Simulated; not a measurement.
# What AlCu (Pm-3m) distorts into

Wanted: the energy along a soft mode of AlCu (Pm-3m) and the structure at the end.

Program: an electronic-structure code. Level of theory: DFT PBEsol, scalar-relativistic, plane waves, PAW. Results are calculated unless marked as measured.

### Step 1. The starting structure

Symmetry: Pm-3m, No. 221, cubic system. Conventional cell: a = 2.955 Å, b = 2.955 Å, c = 2.955 Å, α = 90.00°, β = 90.00°, γ = 90.00°. Nearest to Al lie 8 Cu at 2.56 Å. Nearest to Cu lie 8 Al at 2.56 Å. Farther neighbours are not listed.

### Step 2. Response at finite wavevector

The cell comes from relaxations at this level that are not shown. Stability and thermal properties need the whole zone. Linear response on a 4×4×4 q mesh gives force constants as far as a supercell of that size would.

input.yaml

```yaml
crystal:
  lattice:
    - [2.9551046821, 0.0, 0.0]
    - [0.0, 2.9551046821, 0.0]
    - [0.0, 0.0, 2.9551046821]
  atoms:
    - { symbol: Al, position: [0.0, 0.0, 0.0] }
    - { symbol: Cu, position: [0.5, 0.5, 0.5] }
kpoints:
  mp_grid: { grid: [12, 12, 12] }
hamiltonian:
  xc: pbesol
scf:
  occupations: { method: methfessel_paxton, width: 0.15 }
output:
  eigenvalues: true
phonons:
  method: dfpt
  qmesh: [4, 4, 4]
  temperatures: { t_max: 1000, t_step: 50 }
  qpath:
    path:
      - [[0.0, 0.0, 0.0], [0.0, 0.5, 0.0], [0.5, 0.5, 0.0], [0.0, 0.0, 0.0], [0.5, 0.5, 0.5], [0.0, 0.5, 0.0]]
      - [[0.5, 0.5, 0.5], [0.5, 0.5, 0.0]]
    npoints: 10
```

The run is started by

```bash
$ dft run input.yaml --threads 4 --pin off --max-ram 7168MiB --backend cpu --events-out ev --progress --plain --runs-dir out
```

Numbers of over 12 decimals in the logs are rounded to 6 here.

The log of the run:

```text
Engine: dft, x86_64-unknown-linux-gnu
Pseudopotentials: kind: paw
Pseudopotential: Al, paw, valence charge 3, recommended cutoff 420 eV (normal), Al.paw
Pseudopotential: Cu, paw, valence charge 19, recommended cutoff 420 eV (normal), Cu.paw
Functional definition: PBEsol
  exchange = pbesol_x
  correlation = pbesol_c
Crystal: 2 atoms, lattice volume = 25.806 Å³
Basis set: ecut = 420 eV, 485 PW (Γ), exchange–correlation on 40×40×40 points (8 copies of the dense FFT grid, shifted against one another)
Bands: 15, of which v1, the nominal top of the filled ones, is band 11 counted from 1 (10 counted from 0)
Symmetry: 48 space group operations
k-points: 84 of 1728
Non-local potential: Al, projectors of the file, l = 0: 2, l = 1: 2, l = 2: 1
Non-local potential: Cu, projectors of the file, l = 0: 3, l = 1: 2, l = 2: 3, l = 3: 1
PAW form: soft (Blöchl's): semilocal exchange-correlation on the pseudo side does not see the compensation charge
PAW frozen core: Al, regenerated for the run's functional, and the local potential with it (the file was generated under x = pbe(κ = 0.804, μ = 0.219515), c = pbe(β = 0.066725))
PAW frozen core: Cu, regenerated for the run's functional, and the local potential with it (the file was generated under x = pbe(κ = 0.804, μ = 0.219515), c = pbe(β = 0.066725))
PAW one-centre angular grid: Al, 110 points (default); XC on 64 Gauss nodes
PAW one-centre angular grid: Cu, 590 points (default); XC on 64 Gauss nodes
Initial density: superposition of atomic densities (neutral atoms: chi_scale 0, normalization atom), corrected by the library's trained network
Initial wavefunctions: pseudopotential atomic-orbital guess
Functional: x = pbesol(κ = 0.804, μ = 0.123457), c = pbesol(β = 0.046)
SCF iter   1: F=—  HF=-7113.651350 eV  |F-HF|=—  |Δ(HF+E_count)|=         —  Δρ=1.77e-2  dr2=4.15e-2  ethr=1.77e-3  ⟨swp⟩=4.2  Hψ=5638  notcnv=0
preconditioner: auto → none  [metal: Δε(μ)=0.032 eV  Ē_g=9.944 eV  σ=0.150 eV  W_gap=0.18  n_scr=6 (ndim 8)  ℏωp=27.4 eV  f_vac=0.000  D(μ)=0.53/eV (n_scr^D=0)  sad-step TF]
SCF iter   2: F=—  HF=-7113.643521 eV  |F-HF|=—  |Δ(HF+E_count)|=   7.83e-3  S|Δr|=    0.00e0  Δρ=3.07e-3  dr2=1.27e-3  ethr=1.89e-4  ⟨swp⟩=2.6  Hψ=2526  notcnv=0  defer=1
SCF iter   3: F=—  HF=-7113.643037 eV  |F-HF|=—  |Δ(HF+E_count)|=   4.85e-4  S|Δr|=    0.00e0  Δρ=1.45e-3  dr2=2.73e-4  ethr=5.78e-6  ⟨swp⟩=1.2  Hψ=1270  notcnv=0  defer=1
SCF iter   4: F=—  HF=-7113.642938 eV  |F-HF|=—  |Δ(HF+E_count)|=   9.85e-5  S|Δr|=    0.00e0  Δρ=7.00e-5  dr2=5.72e-7  ethr=1.24e-6  ⟨swp⟩=2.0  Hψ=1819  notcnv=0  defer=2
SCF iter   5: F=—  HF=-7113.642933 eV  |F-HF|=—  |Δ(HF+E_count)|=   5.18e-6  S|Δr|=    0.00e0  Δρ=1.04e-5  dr2=9.71e-9  ethr=2.60e-9  ⟨swp⟩=2.0  Hψ=1798  notcnv=0  defer=2
SCF iter   6: F=—  HF=-7113.642933 eV  |F-HF|=—  |Δ(HF+E_count)|=   1.09e-8  S|Δr|=    0.00e0  Δρ=1.18e-6  dr2=1.44e-10  ethr=4.42e-11  ⟨swp⟩=2.0  Hψ=2185  notcnv=0  defer=2
SCF iter   7: F=-7113.642933 eV  HF=-7113.642933 eV  |F-HF|=0.00e0  |Δ(HF+E_count)|=  1.39e-10  S|Δr|=    0.00e0  Δρ=1.12e-7  dr2=8.16e-13  ethr=1.00e-12  ⟨swp⟩=5.3  Hψ=5189  notcnv=0
SCF 1 converged in 7 iterations: F = -7113.642933 eV  dr2 = 8.16e-13
  greatest PAW one-centre occupation: 1.000 electrons in one spin orbital (limit 2), on the Cu atom at site 1 (counted from 0), in its partial waves of l = 0
Initial density: read from a saved state, or passed on in memory by an earlier SCF of this step, an earlier step, the calling program or the single point that the run made first
iter 1 solved again at ethr=1.10e-9 eV; its pass at ethr=3.10e-3 eV (dr2=2.43e-7 eV) is discarded
SCF iter   1: F=—  HF=-7113.642933 eV  |F-HF|=—  |Δ(HF+E_count)|=         —  Δρ=1.19e-7  dr2=9.76e-13  ethr=1.10e-9  ⟨swp⟩=4.0  Hψ=9950  notcnv=0
preconditioner: auto → none  [metal: Δε(μ)=0.061 eV  Ē_g=10.023 eV  σ=0.150 eV  W_gap=0.33  n_scr=6 (ndim 8)  ℏωp=27.4 eV  f_vac=0.000  D(μ)=0.58/eV (n_scr^D=0)]
SCF iter   2: F=-7113.642933 eV  HF=-7113.642933 eV  |F-HF|=0.00e0  |Δ(HF+E_count)|=   1.17e-7  S|Δr|=    0.00e0  Δρ=6.45e-8  dr2=2.81e-13  ethr=1.00e-12  ⟨swp⟩=5.2  Hψ=4714  notcnv=0
SCF 2 converged in 2 iterations: F = -7113.642933 eV  dr2 = 2.81e-13
phonons: the bands overlap, so this run is a metal and interpolates without the dipole-dipole term. If the crystal is really an insulator or semiconductor, its LO-TO splitting is missing
NSCF: frozen V_eff on 84 k-points
NSCF: frozen V_eff on 196 k-points
DFPT response loops at q = (0, 0, 0) (fractional): preconditioner auto → Kerker (q_TF=auto, 2.657 Å⁻¹) (partly filled bands, converged f_vac=0.000); β = 1.00, the filter's whole step (`scf.mixing.beta` (0.50) is not read by the response loops under this deck's `scf.mixing.preconditioner`; to damp them name `kerker` or `kerker_dos`, under which they read `scf.mixing.beta`, and type it under 1.00, their step now; both keys bind the ground state too); Broyden in place of MSR1
NSCF: frozen V_eff on 1176 k-points
DFPT response loops at q = (0, 0, 0.25) (fractional): mixed as the last ones told, above
NSCF: frozen V_eff on 686 k-points
DFPT response loops at q = (0, 0, -0.5) (fractional): mixed as the last ones told, above
NSCF: frozen V_eff on 2016 k-points
DFPT response loops at q = (0, 0.25, 0.25) (fractional): mixed as the last ones told, above
NSCF: frozen V_eff on 1176 k-points
DFPT response loops at q = (0, 0.25, -0.5) (fractional): mixed as the last ones told, above
NSCF: frozen V_eff on 686 k-points
DFPT response loops at q = (0, -0.5, -0.5) (fractional): mixed as the last ones told, above
NSCF: frozen V_eff on 1872 k-points
DFPT response loops at q = (0.25, 0.25, 0.25) (fractional): mixed as the last ones told, above
NSCF: frozen V_eff on 2016 k-points
DFPT response loops at q = (0.25, 0.25, -0.5) (fractional): mixed as the last ones told, above
NSCF: frozen V_eff on 1176 k-points
DFPT response loops at q = (0.25, -0.5, -0.5) (fractional): mixed as the last ones told, above
NSCF: frozen V_eff on 392 k-points
DFPT response loops at q = (-0.5, -0.5, -0.5) (fractional): mixed as the last ones told, above
SCF converged after 7 iterations
Stability not checked: this state was not tested for a lower state beside it, because cold or Methfessel-Paxton smearing, or corrected tetrahedra, fill the levels in a way that the test cannot read (fill_not_monotonic; see scf.lower_state_search)
Free energy (F): -7113.642933 eV
Harris-Foulkes:  -7113.642933 eV  (|F-HF|=0.00e0)
Internal energy: -7113.642521 eV  (E = F + TS)
E sigma→0 (E₀):  -7113.642830 eV
Entropy (-TS):   -0.000412 eV (-0.206 meV/atom)
Fermi energy:    13.653948 eV
--- Per-component energies (eV) ---
  E_band       = -421.127612
  E_kinetic    = 325.225737
  E_local      = -5147.323707  (includes V_loc(G=0)·N_el)
  E_nonlocal   = 398.365486
  E_hartree    = 2298.857387
  E_xc         = -129.970642
  E_vxc        = -146.608735  (∫ρ·V_xc dr)
  E_paw        = -2078.549947  (= ΣΔE_a)
  E_vpaw       = -448.501483  (= ΣTr[D̂ρ^β])
  E_aug_tail   = 0.000301  (compensation charges beyond the density's cutoff)
  E_ewald      = -2780.472477
  E_core_change = 0.225341  (= ΣΔE_core)
  E_smearing   = -0.000412  (= −TS)
  E_closure    = 0.000000  (closes the sum)
  Σ components = -7113.642933   (vs F -7113.642933, Δ=0.00e0)
--- Band table (eV; the first three rows and the last of 84) ---
  k-point 0: bands = [... 7 lower, 9.6773, 9.6773, 9.6773, 17.5806, 17.5806, 17.5806, 20.0417, 20.0417]
  k-point 1: bands = [... 7 lower, 9.6423, 9.6423, 9.6811, 16.2774, 17.7269, 17.7269, 20.0803, 21.1283]
  k-point 2: bands = [... 7 lower, 9.5498, 9.5498, 9.6916, 14.3158, 18.1542, 18.1542, 20.1941, 22.3161]
  k-point 83: bands = [... 7 lower, 10.1074, 10.1074, 14.2896, 14.2896, 14.2896, 15.7799, 15.9785, 15.9785]
--- Phonons (Γ-DFPT): 2 representative perturbations + reference (Σ response iterations 7) ---
  ASR residual: 9.366e-5 → 0.000e0 eV/Å²; symmetrization residual: 2.670e-6 eV/Å²
  ASR residual per site (eV/Å²): 4.23e-5 9.37e-5
  Γ frequencies (cm⁻¹): 0.00 0.00 0.00 254.01 254.01 254.01
--- Phonons (arbitrary-q DFPT): 10 irreducible q on the 4×4×4 mesh ---
  q = [0.0000, 0.0000, 0.0000] (star 1, of the zone-centre solve; hermiticity 1.19e-6, symmetrization 1.09e-12): -0.00 -0.00 0.00 254.01 254.01 254.01
  q = [0.0000, 0.0000, 0.2500] (star 6, 4 solved perturbations in 1848 linear systems a pass and spin channel, the states on 588 of 1728 k-point pairs; hermiticity 5.85e-7, symmetrization 7.87e-14): 90.63 90.63 115.08 244.09 244.09 291.46
  q = [0.0000, 0.0000, -0.5000] (star 3, 4 solved perturbations in 1078 linear systems a pass and spin channel, the states on 343 of 1728 k-point pairs; hermiticity 7.25e-10, symmetrization 2.31e-10): 129.47 129.47 155.68 230.68 230.68 329.81
  q = [0.0000, 0.2500, 0.2500] (star 12, 4 solved perturbations in 3108 linear systems a pass and spin channel, the states on 1008 of 1728 k-point pairs; hermiticity 7.99e-8, symmetrization 4.07e-13): 29.12 124.65 151.54 241.40 282.67 292.18
  q = [0.0000, 0.2500, -0.5000] (star 12, 6 solved perturbations on 588 of 1728 k-point pairs; hermiticity 8.21e-7, symmetrization 2.29e-9): 98.92 114.41 146.65 235.42 289.17 319.91
  q = [0.0000, -0.5000, -0.5000] (star 3, 4 solved perturbations in 1078 linear systems a pass and spin channel, the states on 343 of 1728 k-point pairs; hermiticity 9.88e-7, symmetrization 1.29e-10): -49.22 -49.22 149.08 236.75 324.88 324.88
  q = [0.2500, 0.2500, 0.2500] (star 8, 2 solved perturbations on 936 of 1728 k-point pairs; hermiticity 1.54e-7, symmetrization 6.20e-13): 81.60 81.60 142.34 277.37 277.37 289.00
  q = [0.2500, 0.2500, -0.5000] (star 12, 4 solved perturbations in 3108 linear systems a pass and spin channel, the states on 1008 of 1728 k-point pairs; hermiticity 6.80e-7, symmetrization 1.74e-8): 88.33 110.14 125.87 257.35 291.00 315.41
  q = [0.2500, -0.5000, -0.5000] (star 6, 4 solved perturbations in 1848 linear systems a pass and spin channel, the states on 588 of 1728 k-point pairs; hermiticity 7.90e-7, symmetrization 4.22e-9): 65.01 65.01 140.66 266.67 305.54 305.54
  q = [-0.5000, -0.5000, -0.5000] (star 1, 2 solved perturbations on 196 of 1728 k-point pairs; hermiticity 2.49e-10, symmetrization 1.24e-10): 121.50 121.50 121.50 284.42 284.42 284.42
  sum rule: each row above includes the acoustic sum rule's correction from the zone centre's row sums; it moved no ω² by more than (0.65 cm⁻¹)²
  mesh force constants: q→R imaginary residual 3.46e-18; ASR residual 9.366e-5 → 0.000e0 eV/Å²; symmetrization residual 3.553e-15 eV/Å²
  interpolated dispersion: 62 rows × 6 modes
  density of states and harmonic sums: on the 24×24×24 q-mesh, interpolated from the force constants of a 4×4×4 supercell (no non-analytic term)
  largest difference from the sums on the solved wave vectors: F 2.48e-2 eV, S 3.24e-5 and C_V 8.33e-6 eV/K
  zero-point energy: 0.071184 eV/cell   skipped modes (ω ≤ 0): 41, of them read as no rigid motion or as one in doubt: 38 (5.165e-2 modes/cell left out, lowest -49.22 cm⁻¹)   left out of the sums: 8.64e-3 of the cell's modes: C_V's classical limit lies that fraction below 3 k_B per atom; for a crystal, a wire or a layer, F and S can be off by more, and a phonons.interpolated_qmesh denser along its periods is the remedy for the sampling
```

It took 4.5 min on 4 threads of Intel Xeon 6975P-C (Granite Rapids), shared host; peak memory 1.3 GiB; 12 min of CPU time.

Numbers from this step:

```
volume per atom                                         : 12.90 Å³
gap on the k-mesh                                       : 0 eV
sum-rule residual before enforcement                    : 9.37e-5 eV/Å²
lowest frequency on the path                            : -49.22 cm⁻¹
point group                                             : m-3m
highest frequency on the path or at a solved wavevector : 329.8 cm⁻¹
highest optical mode at the zone centre (no LO-TO term) : 254.0 cm⁻¹
lowest optical zone-centre mode                         : 254.0 cm⁻¹
lowest mode on the q mesh (acoustic modes at Γ apart)   : -49.22 cm⁻¹
```

Frequencies (cm⁻¹) solved at each irreducible wavevector; negative means imaginary. Frequencies by wavevector, by row:

| q in reciprocal lattice units | star | mode 1 | mode 2 | mode 3 | mode 4 | mode 5 | mode 6 |
| --- | --- | --- | --- | --- | --- | --- | --- |
| 0 0 0 | 1 | 0 | 0 | 0 | 254 | 254 | 254 |
| 0 0 0.25 | 6 | 90.6 | 90.6 | 115.1 | 244.1 | 244.1 | 291.5 |
| 0 0 -0.5 | 3 | 129.5 | 129.5 | 155.7 | 230.7 | 230.7 | 329.8 |
| 0 0.25 0.25 | 12 | 29.1 | 124.7 | 151.5 | 241.4 | 282.7 | 292.2 |
| 0 0.25 -0.5 | 12 | 98.9 | 114.4 | 146.7 | 235.4 | 289.2 | 319.9 |
| 0 -0.5 -0.5 | 3 | -49.2 | -49.2 | 149.1 | 236.8 | 324.9 | 324.9 |
| 0.25 0.25 0.25 | 8 | 81.6 | 81.6 | 142.3 | 277.4 | 277.4 | 289 |
| 0.25 0.25 -0.5 | 12 | 88.3 | 110.1 | 125.9 | 257.4 | 291 | 315.4 |
| 0.25 -0.5 -0.5 | 6 | 65 | 65 | 140.7 | 266.7 | 305.5 | 305.5 |
| -0.5 -0.5 -0.5 | 1 | 121.5 | 121.5 | 121.5 | 284.4 | 284.4 | 284.4 |

Interpolated from a 4×4×4 q mesh. Phonon branches along the path, in cm⁻¹:

| point | branch 1 | branch 2 | branch 3 | branch 4 | branch 5 | branch 6 |
| --- | --- | --- | --- | --- | --- | --- |
| Γ | 0 | 0 | 0 | 254 | 254 | 254 |
| halfway | 91 | 91 | 115 | 244 | 244 | 292 |
| X | 130 | 130 | 156 | 231 | 231 | 330 |
| halfway | 99 | 114 | 147 | 235 | 289 | 320 |
| M | -49 | -49 | 149 | 237 | 325 | 325 |
| halfway | 29 | 125 | 152 | 241 | 283 | 292 |
| Γ | 0 | 0 | 0 | 254 | 254 | 254 |
| halfway | 82 | 82 | 142 | 277 | 277 | 289 |
| R | 122 | 122 | 122 | 284 | 284 | 284 |
| halfway | 88 | 110 | 126 | 257 | 291 | 315 |
| X | 130 | 130 | 156 | 231 | 231 | 330 |
| jump to R | 122 | 122 | 122 | 284 | 284 | 284 |
| halfway | 65 | 65 | 141 | 267 | 306 | 306 |
| M | -49 | -49 | 149 | 237 | 325 | 325 |

The phonon branches as a text plot (rows in cm⁻¹):

```
    322 |      ***********                          ******    ***
    306 |    **     **    ***            ***      **        **
    290 |   *              ***          *  **********     **
    275 |  *       *          **       ****      **  **    ***
    259 |**       *            ********            **  *
    243 |  ****     ************                     ****     ***
    227 |      *****                                    **
    211 |
    196 |
    180 |
    164 |
    148 |     **** ************      ****               **   ****
    132 |    * *****       ***                      ****** **
    117 |   * *    *      *    *    *    ** ***********   *
    101 |    *      *         *            **    *** *     *
     85 |   *       *    *     **       ***       ***       *
     69 |  *         *                 *                     *
     53 | **         *          ** * **
     38 | *           *    **       *
     22 |*                *  **  * *
      6 |               *      *  *
    -10 |             *         **                            *
    -26 |                *
    -41 |              **                                      **
         Γ      X      M          Γ            R        X|R     M
```

Symmetry leaves 10 wavevectors to solve. The lowest mode among them, the acoustic zeros apart, lies at q = (0, -0.5, -0.5) and is imaginary, 49.2i cm⁻¹, so the energy falls along it.

### Step 3. The mode frozen in, largest atomic shift 0 Å

The mode followed lies at q = (0, -0.5, -0.5) with frequency 49.2i cm⁻¹ and is 2-fold degenerate, the softest among the wavevectors solved. At small amplitude the distorted cell has space group no. 65 by a symmetry search on the positions. The undistorted cell that holds it gives the zero of energy on the same k mesh.

System of this step: AlCu. The structure is cubic, space group Pm-3m (No. 221). The conventional cell has a = 2.955 Å, b = 2.955 Å, c = 2.955 Å, α = 90.00°, β = 90.00°, γ = 90.00°. Nearest to Al lie 8 Cu at 2.56 Å. Nearest to Cu lie 8 Al at 2.56 Å. Farther neighbours are not listed.

input.yaml

```yaml
crystal:
  lattice:
    - [-2.9551046821, 0.0, 0.0]
    - [0.0, -2.9551046821, -2.9551046821]
    - [0.0, -2.9551046821, 2.9551046821]
  atoms:
    - { symbol: Al, position: [0.0, 0.5, 0.5] }
    - { symbol: Al, position: [0.0, 1.0, 0.0] }
    - { symbol: Cu, position: [0.5, 0.0, 0.5] }
    - { symbol: Cu, position: [0.5, 0.5, 0.0] }
kpoints:
  mp_grid: { grid: [14, 10, 10] }
hamiltonian:
  xc: pbesol
scf:
  occupations: { method: methfessel_paxton, width: 0.15 }
output:
  forces: true
  stress: true
  eigenvalues: true
```

The log of the run:

```text
[...]
Crystal: 4 atoms, lattice volume = 51.612 Å³
Basis set: ecut = 420 eV, 985 PW (Γ), exchange–correlation on 40×60×60 points (8 copies of the dense FFT grid, shifted against one another)
Bands: 27, of which v1, the nominal top of the filled ones, is band 22 counted from 1 (21 counted from 0)
Symmetry: 32 space group operations
[...]
k-points: 168 of 1400
[...]
k-point 0: bands = [... 18 lower, 9.7710, 9.7710, 10.0866, 12.7980, 13.6872, 17.5808, 17.5808, 17.5809, ... 1 higher]
  k-point 1: bands = [... 18 lower, 9.6649, 9.6706, 10.3694, 13.0909, 14.0696, 16.9382, 17.1659, 17.6866, ... 1 higher]
  k-point 2: bands = [... 18 lower, 9.6256, 9.6459, 10.8433, 13.3362, 15.3599, 15.8384, 16.3376, 17.9991, ... 1 higher]
  k-point 167: bands = [... 18 lower, 9.7720, 9.7720, 10.0885, 10.0885, 12.7977, 12.7977, 13.6871, 13.6871, ... 1 higher]
[key lines of the parts left out:]
SCF converged after 7 iterations
Free energy (F): -14227.263166 eV
Fermi energy:    13.680837 eV
P = ⅓ Tr σ = 0.1487 GPa (1.487 kbar)
```

Run time: 3.6 s. Hardware: 4 threads; peak memory 0.51 GiB; 12 s of CPU time.

Numbers from this step:

- pressure: 0.1487 GPa
- energy from the undistorted cell: 0 meV/atom

The run ends at a pressure of 0.15 GPa.

### Step 4. The mode frozen in, largest atomic shift 0.14 Å

The atoms are moved along the unstable eigenvector, the largest shift by 0.14 Å, with the cell fixed.

input.yaml, the sections that differ from step 3:

```yaml
crystal:
  lattice:
    - [-2.9551046821, 0.0, 0.0]
    - [0.0, -2.9551046821, -2.9551046821]
    - [0.0, -2.9551046821, 2.9551046821]
  atoms:
    - { symbol: Al, position: [0.0, 0.4826575086, 0.5173424914] }
    - { symbol: Al, position: [0.0, 1.0173424914, -0.0173424914] }
    - { symbol: Cu, position: [0.5, -0.0236878241, 0.4763121759] }
    - { symbol: Cu, position: [0.5, 0.5236878241, 0.0236878241] }
# kpoints, hamiltonian, scf, output: as in step 3
```

The log of the run:

```text
[...]
Crystal: 4 atoms, lattice volume = 51.612 Å³
Basis set: ecut = 420 eV, 985 PW (Γ), exchange–correlation on 40×60×60 points (8 copies of the dense FFT grid, shifted against one another)
Bands: 27, of which v1, the nominal top of the filled ones, is band 22 counted from 1 (21 counted from 0)
Symmetry: 8 space group operations
[...]
k-points: 248 of 1400
[...]
k-point 0: bands = [... 18 lower, 9.7463, 10.0427, 10.1563, 12.6924, 13.6052, 17.5810, 17.6366, 17.8770, ... 1 higher]
  k-point 1: bands = [... 18 lower, 9.7075, 9.9288, 10.3761, 12.9861, 13.9888, 17.0370, 17.3541, 17.6867, ... 1 higher]
  k-point 2: bands = [... 18 lower, 9.6825, 9.7557, 10.8199, 13.2128, 15.2281, 15.9474, 16.5496, 17.9989, ... 1 higher]
  k-point 247: bands = [... 18 lower, 9.8114, 10.0762, 10.1104, 10.2079, 12.7659, 12.7665, 13.5684, 13.6843, ... 1 higher]
[key lines of the parts left out:]
SCF converged after 7 iterations
Free energy (F): -14227.270003 eV
Fermi energy:    13.608401 eV
P = ⅓ Tr σ = 0.4896 GPa (4.896 kbar)
```

Elapsed: 4.9 s, on 4 threads; peak memory 0.59 GiB.

Numbers from this step:

- pressure: 0.4896 GPa
- energy from the undistorted cell: -1.71 meV/atom

The energy, extrapolated to zero smearing, is -1.71 meV/atom against the undistorted cell.

The run ends at a pressure of 0.49 GPa, with forces up to 0.033 eV/Å.

(Continued in part 2 of 2.)

[Logs are printed without paths, hosts, clocks, repeated set-up lines and the standing remarks that a program may print on its own settings, such as how far it seeks lower states.]

[Hosts, paths, dates, database ids (printed as entryN), source tags and the programs' standing remarks are cut or masked in the printed files.]
